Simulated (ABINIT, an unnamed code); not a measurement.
# Do two plane-wave codes agree on TlBr (Fm-3m)?, part 2 of 2

Aim: repeat a many-body step on TlBr (Fm-3m) in a second program.

ABINIT 10.8.3 and the unnamed code; LDA and many-body steps on it, plane waves. Known limits of the many-body steps: not at the basis limit; exchange with frozen shells missing; no spin-orbit coupling.

So far. Step 3 (Screening, 4×4×4 mesh, 100 bands, screening to 141.5 eV): Local fields lower ε∞ by 18 %. Step 4 (ABINIT, norm-conserving, Godby-Needs plasmon pole): The gap on the mesh goes from 1.96 eV to 3.29 eV, a correction of +1.33 eV.

## 6. ABINIT, norm-conserving, contour deformation

This step: G0W0 on LDA, plane waves, norm-conserving pseudopotentials.

File run.abi:

```
acell 3*1.0 Angstrom
rprim 
  0.000000000000 3.342041763500 3.342041763500
  3.342041763500 -0.000000000000 3.342041763500
  3.342041763500 3.342041763500 0.000000000000
ntypat 2
znucl 81 35
natom 2
typat 1 2
xred 
  0.000000000000 0.000000000000 0.000000000000
  0.500000000000 0.500000000000 0.500000000000
pp_dirpath "pseudos"
pseudos "Tl.upf, Br.upf"
ecut 27
ngkpt 4 4 4
nshiftk 1
shiftk 0 0 0
kptopt 1
chksymbreak 0
istwfk *1
occopt 1
irdwfk 1
optdriver 4
nband 100
gwcalctyp 2
ecutsigx 27
symsigma 1
nkptgw 2
kptgw 
  0.5000000000 0.0000000000 0.0000000000
  0.0000000000 0.0000000000 0.0000000000
bdgw 
  8 13
  8 13
ecuteps 5.2
irdscr 1
indata_prefix "in"
outdata_prefix "out"
tmpdata_prefix "tmp"
```

Command:

```sh
OMP_NUM_THREADS=1 mpirun -n 4 abinit run.abi > log
```

Numbers of over 12 decimals in the logs are rounded to 6 here.

What it wrote:

```text
.Version 10.8.3 of ABINIT. v10.8.2 released Aug 2026.

 Symmetries : space group Fm -3 m (#225); Bravais cF (face-center cubic)
[... echo of the input left out ...]
== DATASET  1 ==================================================================
-   mpi_nproc: 4, omp_nthreads: 1 (-1 if OMP is not activated)

--- !DatasetInfo
iteration_state: {dtset: 1, }
dimensions: {natom: 2, nkpt: 8, mband: 100, nsppol: 1, nspinor: 1, nspden: 1, mpw: 3389, }
cutoff_energies: {ecut:  27.0, pawecutdg:  -1.0, }
electrons: {nelect:   2.00000000E+01, charge:   0.00000000E+00, occopt:   1.00000000E+00, tsmear:   1.00000000E-02, }

 SIGMA: Calculation of the GW corrections

 Based on a program developped by R.W. Godby, V. Olevano, G. Onida, and L. Reining.
 Incorporated in ABINIT by V. Olevano, G.-M. Rignanese, and M. Torrent.
.Using double precision arithmetic ; gwpc =  8

[... cell and pseudopotentials left out ...]
--------------------------------------------------------------------------------

 ==== K-mesh for the wavefunctions ====
 Number of points in the irreducible wedge :     8
[... list of points left out ...]
 Together with 48 symmetry operations and time-reversal symmetry
 yields    64 points in the full Brillouin Zone.

 ==== Q-mesh for screening function ====
 Number of points in the irreducible wedge :     8
[... list of points left out ...]
 Together with 48 symmetry operations and time-reversal symmetry
 yields    64 points in the full Brillouin Zone.

 vcoul_init : cutoff-mode = AUXILIARY_FUNCTION
 q-points for optical limit:   1
     1)      0.000010    0.000020    0.000030
 setmesh: FFT mesh size selected  =    45x   45x   45
          total number of points  =        91125

 Number of electrons calculated from density =   20.0000; Expected =   20.0000
[...]
number of omega for Sigma on real axis              0
 max omega for Sigma on real axis  [eV]           0.00
 zcut for avoiding poles [eV]                     0.10

 EPSILON^-1 parameters (SCR file):
 dimension of the eps^-1 matrix on file            283
 dimension of the eps^-1 matrix used               283
 number of plane-waves for wavefunctions          3383
 number of bands                                   100
 number of q-points in IBZ                           8
 number of frequencies                              24
 number of real frequencies                         16
 number of imag frequencies                          8

 matrix elements of self-energy operator (all in [eV])

 Perturbative Calculation

--- !SelfEnergy_ee
iteration_state: {dtset: 1, }
kpoint     : [   0.500,    0.000,    0.000, ]
spin       : 1
KS_gap     :    1.960
QP_gap     :    3.339
Delta_QP_KS:    1.379
data: !SigmaeeData |
     Band     E0 <VxcDFT>   SigX SigC(E0)      Z dSigC/dE  Sig(E)    E-E0       E
        8  -0.517 -12.650 -16.233   2.581   0.721  -0.387 -13.373  -0.723  -1.240
        8   0.000   0.000   0.000   0.005   0.000   0.000   0.004   0.004   0.004
        9  -0.517 -12.650 -16.233   2.581   0.721  -0.387 -13.373  -0.723  -1.240
[...]
--- !SelfEnergy_ee
iteration_state: {dtset: 1, }
kpoint     : [   0.000,    0.000,    0.000, ]
spin       : 1
KS_gap     :    7.607
QP_gap     :    8.992
Delta_QP_KS:    1.385
data: !SigmaeeData |
     Band     E0 <VxcDFT>   SigX SigC(E0)      Z dSigC/dE  Sig(E)    E-E0       E
[...]
13   6.931 -10.130  -6.056  -3.243   0.733  -0.365  -9.521   0.609   7.540
       13   0.000   0.000   0.000  -0.038   0.000   0.000  -0.028  -0.028  -0.028

== END DATASET(S) ==============================================================
================================================================================

 -outvars: echo values of variables after computation  --------
           etotal      0.0000000000E+00
            nband         100
             nkpt           8
          spgroup         225
 [... the other variables as echoed above ...]

 Calculation completed.
```

Numbers from this step:

```
G0W0 gap on the points computed              : 3.338 eV
starting gap on the mesh                     : 1.960 eV
k of the valence top                         : 0.5, 0, 0
k of the conduction bottom                   : 0.5, 0, 0
Z at the valence top                         : 0.766
Z at the conduction bottom                   : 0.81
least direct G0W0 gap on the computed points : 3.338 eV
```

Against G0W0 in ABINIT (4×4×4 mesh, 100 bands, screening to 141.5 eV, Godby-Needs plasmon pole), the gap moves by +0.047 eV.

## 7. The unnamed code, norm-conserving, Godby-Needs plasmon pole

This step: unnamed code; G0W0 on LDA, plane waves, norm-conserving pseudopotentials.

Now the one-shot GW correction: screening in the RPA, then the self-energy of the levels asked for.

File input.yaml:

```yaml
crystal:
  lattice:
    - [0.0, 3.3420417635, 3.3420417635]
    - [3.3420417635, 0.0, 3.3420417635]
    - [3.3420417635, 3.3420417635, 0.0]
  atoms:
    - { symbol: Tl, position: [0.0, 0.0, 0.0] }
    - { symbol: Br, position: [0.5, 0.5, 0.5] }
kpoints:
  mp_grid: { grid: [4, 4, 4] }
hamiltonian:
  xc: lda
  pseudopotentials: { kind: nc, accuracy: standard }
scf:
  occupations: { method: fixed }
gw:
  n_empty_bands: 90
  ecut_chi: 141.5
  qp_bands: [v2, c2]
  qp_kpoints: [[0.5, 0.0, 0.0], [0.0, 0.0, 0.0]]
  screening: { model: godby_needs }
  pair_densities: pseudo
  plasmon_pole_fit_frequency: 19.2194
basis:
  ecutwfc: 734.71
```

Command:

```sh
dft run input.yaml --threads 4 --pin off --max-ram 5529MiB --backend cpu --events-out ev --progress --plain --runs-dir out
```

What it wrote:

```text
Warning: basis.ecutwfc = 734.71 eV is below the records' recommended 843.552974 eV, and the density's cutoff is lower with it unless basis.ecutrho_ratio is high enough to keep the records' density cutoff: compare with a run at a higher cutoff
Engine: dft, aarch64-unknown-linux-gnu
Pseudopotentials: kind: nc
Pseudopotential: Tl, nc, valence charge 13, recommended cutoff 843.552974 eV (normal), Tl.nc.paw (PseudoDojo's, or run here from an input of PseudoDojo's; its table is named by hamiltonian.pseudopotentials.accuracy)
Pseudopotential: Br, nc, valence charge 7, recommended cutoff 598.650497 eV (normal), Br.nc.paw (PseudoDojo's, or run here from an input of PseudoDojo's; its table is named by hamiltonian.pseudopotentials.accuracy)
Functional definition: SPW92
  exchange = slater_x
  correlation = pw_c
Crystal: 2 atoms, lattice volume = 74.656 Å³
Basis set: ecut = 734.71 eV, 3383 PW (Γ)
Bands: 14, of which v1, the nominal top of the filled ones, is band 10 counted from 1 (9 counted from 0)
Symmetry: 48 space group operations
Space group: Fm-3m (ITA 225), of the structure as read, at distance tolerance 4.2e-5 Å
k-points: 8 of 64
Non-local potential: Tl, projectors of the file, l = 0: 2, l = 1: 2, l = 2: 2
Non-local potential: Br, projectors of the file, l = 0: 2, l = 1: 2, l = 2: 2
Initial density: superposition of atomic densities (chi_scale 0.1, normalization cell, long waves kept (reshape's long-wave potential 0.00 eV rms))
Initial wavefunctions: pseudopotential atomic-orbital guess
Functional: x = slater, c = lda
SCF iter   1: F=—  HF=-2082.384450 eV  |F-HF|=—  |Δ(HF+E_count)|=         —  Δρ=3.06e-2  dr2=1.27e0  ethr=3.10e-3  ⟨swp⟩=5.0  Hψ=594  notcnv=0  defer=9
preconditioner: auto → none  [insulator: Δε(μ)=1.556 eV  Ē_g=13.032 eV  n_scr=14 (ndim 8)  ℏωp=19.2 eV  f_vac=0.014  ε∞_Penn≈3.2]
SCF iter   2: F=—  HF=-2081.939026 eV  |F-HF|=—  |Δ(HF+E_count)|=   4.45e-1  Δρ=8.99e-3  dr2=1.13e-1  ethr=3.10e-3  ⟨swp⟩=3.0  Hψ=314  notcnv=0  defer=8
SCF iter   3: F=—  HF=-2081.902966 eV  |F-HF|=—  |Δ(HF+E_count)|=   3.61e-2  Δρ=2.87e-3  dr2=5.06e-3  ethr=5.67e-4  ⟨swp⟩=2.2  Hψ=224  notcnv=0  defer=11
SCF iter   4: F=—  HF=-2081.902248 eV  |F-HF|=—  |Δ(HF+E_count)|=   7.18e-4  Δρ=6.72e-4  dr2=3.62e-4  ethr=2.53e-5  ⟨swp⟩=2.5  Hψ=195  notcnv=0  defer=11
SCF iter   5: F=—  HF=-2081.902242 eV  |F-HF|=—  |Δ(HF+E_count)|=   6.65e-6  Δρ=7.72e-5  dr2=3.31e-6  ethr=1.81e-6  ⟨swp⟩=2.8  Hψ=189  notcnv=0  defer=11
SCF iter   6: F=—  HF=-2081.902243 eV  |F-HF|=—  |Δ(HF+E_count)|=   6.79e-7  Δρ=1.25e-5  dr2=1.50e-7  ethr=1.66e-8  ⟨swp⟩=2.8  Hψ=190  notcnv=0  defer=3
SCF iter   7: F=-2081.902242 eV  HF=-2081.902242 eV  |F-HF|=2.81e-9  |Δ(HF+E_count)|=   3.36e-8  Δρ=2.67e-6  dr2=3.39e-9  ethr=5.00e-10  ⟨swp⟩=6.0  Hψ=464  notcnv=0
SCF 1 converged in 7 iterations: F = -2081.902242 eV  dr2 = 3.39e-9
NSCF: frozen V_eff on 8 k-points
G₀W₀ screening: q 1/8
[... further progress lines ...]
NSCF: frozen V_eff on 1 k-points
SCF converged after 7 iterations
Free energy (F): -2081.902242 eV
Harris-Foulkes:  -2081.902242 eV  (|F-HF|=2.81e-9)
Internal energy: -2081.902242 eV  (E = F + TS)
E sigma→0 (E₀):  -2081.902242 eV
Fermi energy:    3.447363 eV
--- Per-component energies (eV) ---
  E_band       = -76.306410
  E_kinetic    = 971.314550
  E_local      = -1324.709467  (includes V_loc(G=0)·N_el)
  E_nonlocal   = -224.041733
  E_hartree    = 440.742330
  E_xc         = -654.952778
  E_vxc        = -380.352614  (∫ρ·V_xc dr)
  E_ewald      = -1290.255144
  E_smearing   = -0.000000  (= −TS)
  E_closure    = -0.000000  (closes the sum)
  Σ components = -2081.902242   (vs F -2081.902242, Δ=0.00e0)
--- Band table (eV; the first three rows and the last of 8) ---
  k-point 0: bands = [... 6 lower, -0.8757, 1.8849, 1.8849, 1.8849, 9.4898, 9.4898, 9.4898, 11.4595]
  k-point 1: bands = [... 6 lower, -1.3810, 1.9594, 1.9594, 2.6185, 6.9780, 8.2579, 8.2579, 11.1833]
  k-point 2: bands = [... 6 lower, -1.7669, 2.0445, 2.0445, 3.4474, 5.4055, 7.4626, 7.4626, 12.0965]
  k-point 7: bands = [... 6 lower, -1.0208, 0.8886, 0.8886, 2.6385, 7.1769, 8.3380, 8.3380, 12.2448]
--- G₀W₀: ω_p = 19.2194 eV, 64 q-points, 90 empty bands' worth ---
  eigenvalues of the whole cell's RPA ε∞ on this k-mesh (on a slab, of 1 + 4πα/V) = 5.1755, 5.1755, 5.1755; static W/v taken at q = 0 is 0.193217
  GN-PPA: 809892/5176009 pairs with Re ω̃² < 0 across q-mesh
  bands read: the sum over 100 bands ends inside a degenerate multiplet in 3 slots, whose members it reads at an even weight; the widest, k=0: bands 100 to 102 (counted from 1) at 1/3 each
    ik  band        ε_KS         Σx   Σc(E_QP)       V_xc       Z   E_QP_lin       E_QP  E_QP is
     0     9      1.8849   -16.2248     2.9326   -12.3705  0.7718     0.9557     0.9631  root
     0    10      1.8849   -16.2248     2.9326   -12.3705  0.7718     0.9557     0.9631  root
     0    11      9.4898    -6.0566    -3.3814   -10.1305  0.8096    10.1941    10.1823  root
     0    12      9.4898    -6.0566    -3.3814   -10.1305  0.8096    10.1941    10.1823  root
     2     9      2.0445   -16.3298     2.8380   -12.6488  0.7747     1.1954     1.2015  root
     2    10      3.4474   -15.7915     1.6215   -13.2823  0.7887     2.5544     2.5598  root
     2    11      5.4055    -4.9256    -2.8008    -8.2073  0.8228     5.8880     5.8864  root
     2    12      7.4626    -5.6838    -2.9343    -9.2374  0.8146     8.0850     8.0820  root
```

Elapsed: 9.8 s, on 4 threads; peak memory 0.51 GiB.

This step gave:

```yaml
g0w0_gap_on_the_points_computed: 3.327 eV
starting_gap_on_the_mesh: 1.958 eV
z_at_the_valence_top: 0.7887
z_at_the_conduction_bottom: 0.8228
k_of_the_valence_top: 0, 0, -0.5
k_of_the_conduction_bottom: 0, 0, -0.5
gap_by_the_linearised_equation: 3.334 eV
```

Against G0W0 in ABINIT (4×4×4 mesh, 100 bands, screening to 141.5 eV, Godby-Needs plasmon pole), the gap moves by +0.036 eV.

## 8. The unnamed code, PAW, contour deformation

This step: G0W0 on LDA, plane waves, PAW.

input.yaml, the sections that differ from step 7:

```yaml
hamiltonian:
  xc: lda
gw:
  n_empty_bands: 90
  ecut_chi: 141.5
  qp_bands: [v2, c2]
  qp_kpoints: [[0.5, 0.0, 0.0], [0.0, 0.0, 0.0]]
  screening: { model: contour_deformation }
# crystal, kpoints, scf: as in step 7
# basis: removed
```

What it wrote:

```text
[...]
Crystal: 2 atoms, lattice volume = 74.656 Å³
Basis set: ecut = 420 eV, 1459 PW (Γ)
Bands: 14, of which v1, the nominal top of the filled ones, is band 10 counted from 1 (9 counted from 0)
Symmetry: 48 space group operations
[...]
k-points: 8 of 64
[...]
SCF iter   1: F=—  HF=-13841.821795 eV  |F-HF|=—  |Δ(HF+E_count)|=         —  Δρ=3.92e-3  dr2=9.98e-3  ethr=1.77e-3  ⟨swp⟩=5.0  Hψ=516  notcnv=0  defer=8
[...]
SCF iter   7: F=-13841.815623 eV  HF=-13841.815623 eV  |F-HF|=3.67e-8  |Δ(HF+E_count)|=   7.74e-8  Δρ=5.51e-6  dr2=4.60e-8  ethr=5.00e-10  ⟨swp⟩=1.0  Hψ=299  notcnv=0
SCF 1 converged in 7 iterations: F = -13841.815623 eV  dr2 = 4.60e-8
[...]
NSCF: frozen V_eff on 8 k-points
G₀W₀ screening: q 1/8
[... further progress lines ...]
[...]
SCF converged after 7 iterations
Free energy (F): -13841.815623 eV
[...]
Internal energy: -13841.815623 eV  (E = F + TS)
E sigma→0 (E₀):  -13841.815623 eV
Fermi energy:    3.301107 eV
[...]
--- Band table (eV; the first three rows and the last of 8) ---
  k-point 0: bands = [... 6 lower, -1.0190, 1.7295, 1.7295, 1.7295, 9.3412, 9.3412, 9.3412, 11.3024]
  k-point 1: bands = [... 6 lower, -1.5269, 1.8047, 1.8047, 2.4678, 6.8267, 8.1070, 8.1070, 11.0222]
  k-point 2: bands = [... 6 lower, -1.9140, 1.8905, 1.8905, 3.3011, 5.2519, 7.3106, 7.3106, 11.9410]
  k-point 7: bands = [... 6 lower, -1.1653, 0.7344, 0.7344, 2.4879, 7.0256, 8.1847, 8.1847, 12.0852]
--- G₀W₀: contour deformation, 6 samples at zero and on the imaginary axis and 2 off it, 64 q-points, 90 empty bands' worth ---
[...]
0     9      1.7295   -18.8949     2.9134   -15.3779  0.7251     1.1154     1.1259  root
     0    10      1.7295   -18.8949     2.9134   -15.3779  0.7251     1.1154     1.1259  root
     0    11      9.3412    -7.0693    -4.2297   -12.3130  0.7394    10.3989    10.3551  root
     0    12      9.3412    -7.0693    -4.2297   -12.3130  0.7394    10.3989    10.3551  root
     2     9      1.8905   -19.4593     2.8707   -15.9665  0.7304     1.2579     1.2685  root
     2    10      3.3011   -19.0238     1.5467   -17.0422  0.7634     2.8627     2.8663  root
     2    11      5.2519    -5.7107    -3.1458    -9.5859  0.8048     5.9906     5.9813  root
     2    12      7.3106    -6.3056    -3.4841   -10.7201  0.7902     8.2606     8.2410  root
```

The job ended after 8.9 s (4 threads; peak memory 0.37 GiB; 32 s of CPU time).

Numbers from this step:

* G0W0 gap on the points computed: 3.115 eV
* starting gap on the mesh: 1.951 eV
* Z at the valence top: 0.7634
* Z at the conduction bottom: 0.8048
* k of the valence top: 0, 0, -0.5
* k of the conduction bottom: 0, 0, -0.5
* gap by the linearised equation: 3.128 eV

Against G0W0 in ABINIT (4×4×4 mesh, 100 bands, screening to 141.5 eV, contour deformation), the gap moves by −0.223 eV.

## 9. The unnamed code, norm-conserving, contour deformation

This step: G0W0 on LDA, plane waves, norm-conserving pseudopotentials.

Edit input.yaml of step 8 so:

```diff
@@ -12,2 +12,3 @@
   xc: lda
+  pseudopotentials: { kind: nc, accuracy: standard }
 scf:
@@ -20 +21,4 @@
   screening: { model: contour_deformation }
+  pair_densities: pseudo
+basis:
+  ecutwfc: 734.71
```

What it wrote:

```text
[...]
Crystal: 2 atoms, lattice volume = 74.656 Å³
Basis set: ecut = 734.71 eV, 3383 PW (Γ)
Bands: 14, of which v1, the nominal top of the filled ones, is band 10 counted from 1 (9 counted from 0)
Symmetry: 48 space group operations
[...]
k-points: 8 of 64
[...]
0    11      9.4898    -6.0566    -3.4964   -10.1305  0.7377    10.0809    10.0672  root
     0    12      9.4898    -6.0566    -3.4964   -10.1305  0.7377    10.0809    10.0672  root
     2     9      2.0445   -16.3298     2.8964   -12.6488  0.7299     1.2426     1.2599  root
     2    10      3.4474   -15.7915     1.6057   -13.2823  0.7614     2.5270     2.5440  root
     2    11      5.4055    -4.9256    -2.7980    -8.2073  0.8039     5.8930     5.8892  root
     2    12      7.4626    -5.6838    -2.9477    -9.2374  0.7889     8.0762     8.0685  root
[key lines of the parts left out:]
SCF converged after 7 iterations
Free energy (F): -2081.902242 eV
Fermi energy:    3.447363 eV
```

Run time: 12 s. Hardware: 4 threads; peak memory 0.44 GiB; 43 s of CPU time.

Numbers from this step:

| Quantity | Value |
| --- | --- |
| G0W0 gap on the points computed | 3.345 eV |
| starting gap on the mesh | 1.958 eV |
| k of the valence top | 0, 0, -0.5 |
| k of the conduction bottom | 0, 0, -0.5 |
| gap by the linearised equation | 3.366 eV |

Against G0W0 in ABINIT (4×4×4 mesh, 100 bands, screening to 141.5 eV, contour deformation), the gap moves by +0.007 eV.

## 10. Side by side

Times are wall times on the hardware named with each run, good to a factor of about two.

```csv
run,mesh,bands,screening cutoff (eV),DFT gap (eV),gap on the mesh (eV),direct (eV),ε∞ used,time
"ABINIT, norm-conserving, Godby-Needs plasmon pole",4×4×4,100,141.5,1.960,3.291,3.291,5.17,-
"ABINIT, norm-conserving, contour deformation",4×4×4,100,141.5,1.960,3.338,3.338,5.21,-
"unnamed code, norm-conserving, Godby-Needs plasmon pole",4×4×4,100,141.5,1.958,3.327,-,5.18,9.8 s
"unnamed code, PAW, contour deformation",4×4×4,100,141.5,1.951,3.115,-,5.20,8.9 s
"unnamed code, norm-conserving, contour deformation",4×4×4,100,141.5,1.958,3.345,-,5.18,12 s
```

## 11. Outcome

```json
{"ABINIT, norm-conserving, Godby-Needs plasmon pole": "3.291 eV", "ABINIT, norm-conserving, contour deformation": "3.338 eV", "unnamed code, norm-conserving, Godby-Needs plasmon pole": "3.327 eV", "unnamed code, PAW, contour deformation": "3.115 eV", "unnamed code, norm-conserving, contour deformation": "3.345 eV", "known limits": "not at the basis limit; exchange with frozen shells missing; no spin-orbit coupling"}
```

**Reading.** The unnamed code, norm-conserving, Godby-Needs plasmon pole lies +0.036 eV from ABINIT, norm-conserving, Godby-Needs plasmon pole; the starts differ by −0.002 eV and the shifts by +0.037 eV. The unnamed code solves the quasiparticle equation for its root while ABINIT linearises it; linearised, the unnamed code gives 3.334 eV, +0.043 eV from ABINIT. The unnamed code, PAW, contour deformation lies −0.223 eV from ABINIT, norm-conserving, contour deformation; the starts differ by −0.009 eV and the shifts by −0.214 eV. The unnamed code solves the quasiparticle equation for its root while ABINIT linearises it; linearised, the unnamed code gives 3.128 eV, −0.210 eV from ABINIT. The unnamed code, norm-conserving, contour deformation lies +0.007 eV from ABINIT, norm-conserving, contour deformation; the starts differ by −0.002 eV and the shifts by +0.009 eV. The unnamed code solves the quasiparticle equation for its root while ABINIT linearises it; linearised, the unnamed code gives 3.366 eV, +0.028 eV from ABINIT. Rows with PAW differ in potentials and in the treatment of core-valence exchange; only pairs with norm-conserving files and the same frequency model test the programs themselves. The unnamed code builds its density on the GW mesh itself and its time holds the whole chain; ABINIT read a density from a denser mesh. Bands and cutoff are finite, so the gap is not at the basis limit. The miss can reach some tenths of an eV and take either sign; the mesh is an error of its own. In the G0W0 runs levels were corrected at 2 k points alone, so a gap called «on the mesh» is the least over those, and an edge elsewhere would be missed. Where an edge is built on 6p states of lead, bismuth or thallium, scalar-relativistic gaps usually stand too wide, by a few tenths to over one eV. The norm-conserving file of at least one element keeps a d shell over frozen s and p shells of the same row. Exchange with those shells is missing from the self-energy, an error of 0.3 to 0.9 eV in cases checked, whose sign depends on which edge lies on those atoms. The many-body steps are scalar-relativistic: spin-orbit coupling is not in them.

[Paths, hosts, dates, memory and timing lines, banners, echoed tables and standing remarks are left out of the program output.]

[Logs are printed without paths, hosts, clocks, repeated set-up lines and the standing remarks that a program may print on its own settings, such as how far it seeks lower states.]

[Runs of the session that timed out or met a known fault of the program may be left out.]

[Hosts, paths, dates, database ids (printed as entryN), source tags and the programs' standing remarks are cut or masked in the printed files.]

[G0W0 gaps are taken among the corrected bands and points alone; a level outside them can change the order at an edge.]

[Where the unnamed code stands beside ABINIT at settings called matched, ABINIT's density can come from a denser mesh and the files from another edition; pairs whose starting gaps differed by over 0.03 eV were left out, so agreement reads better than it is.]
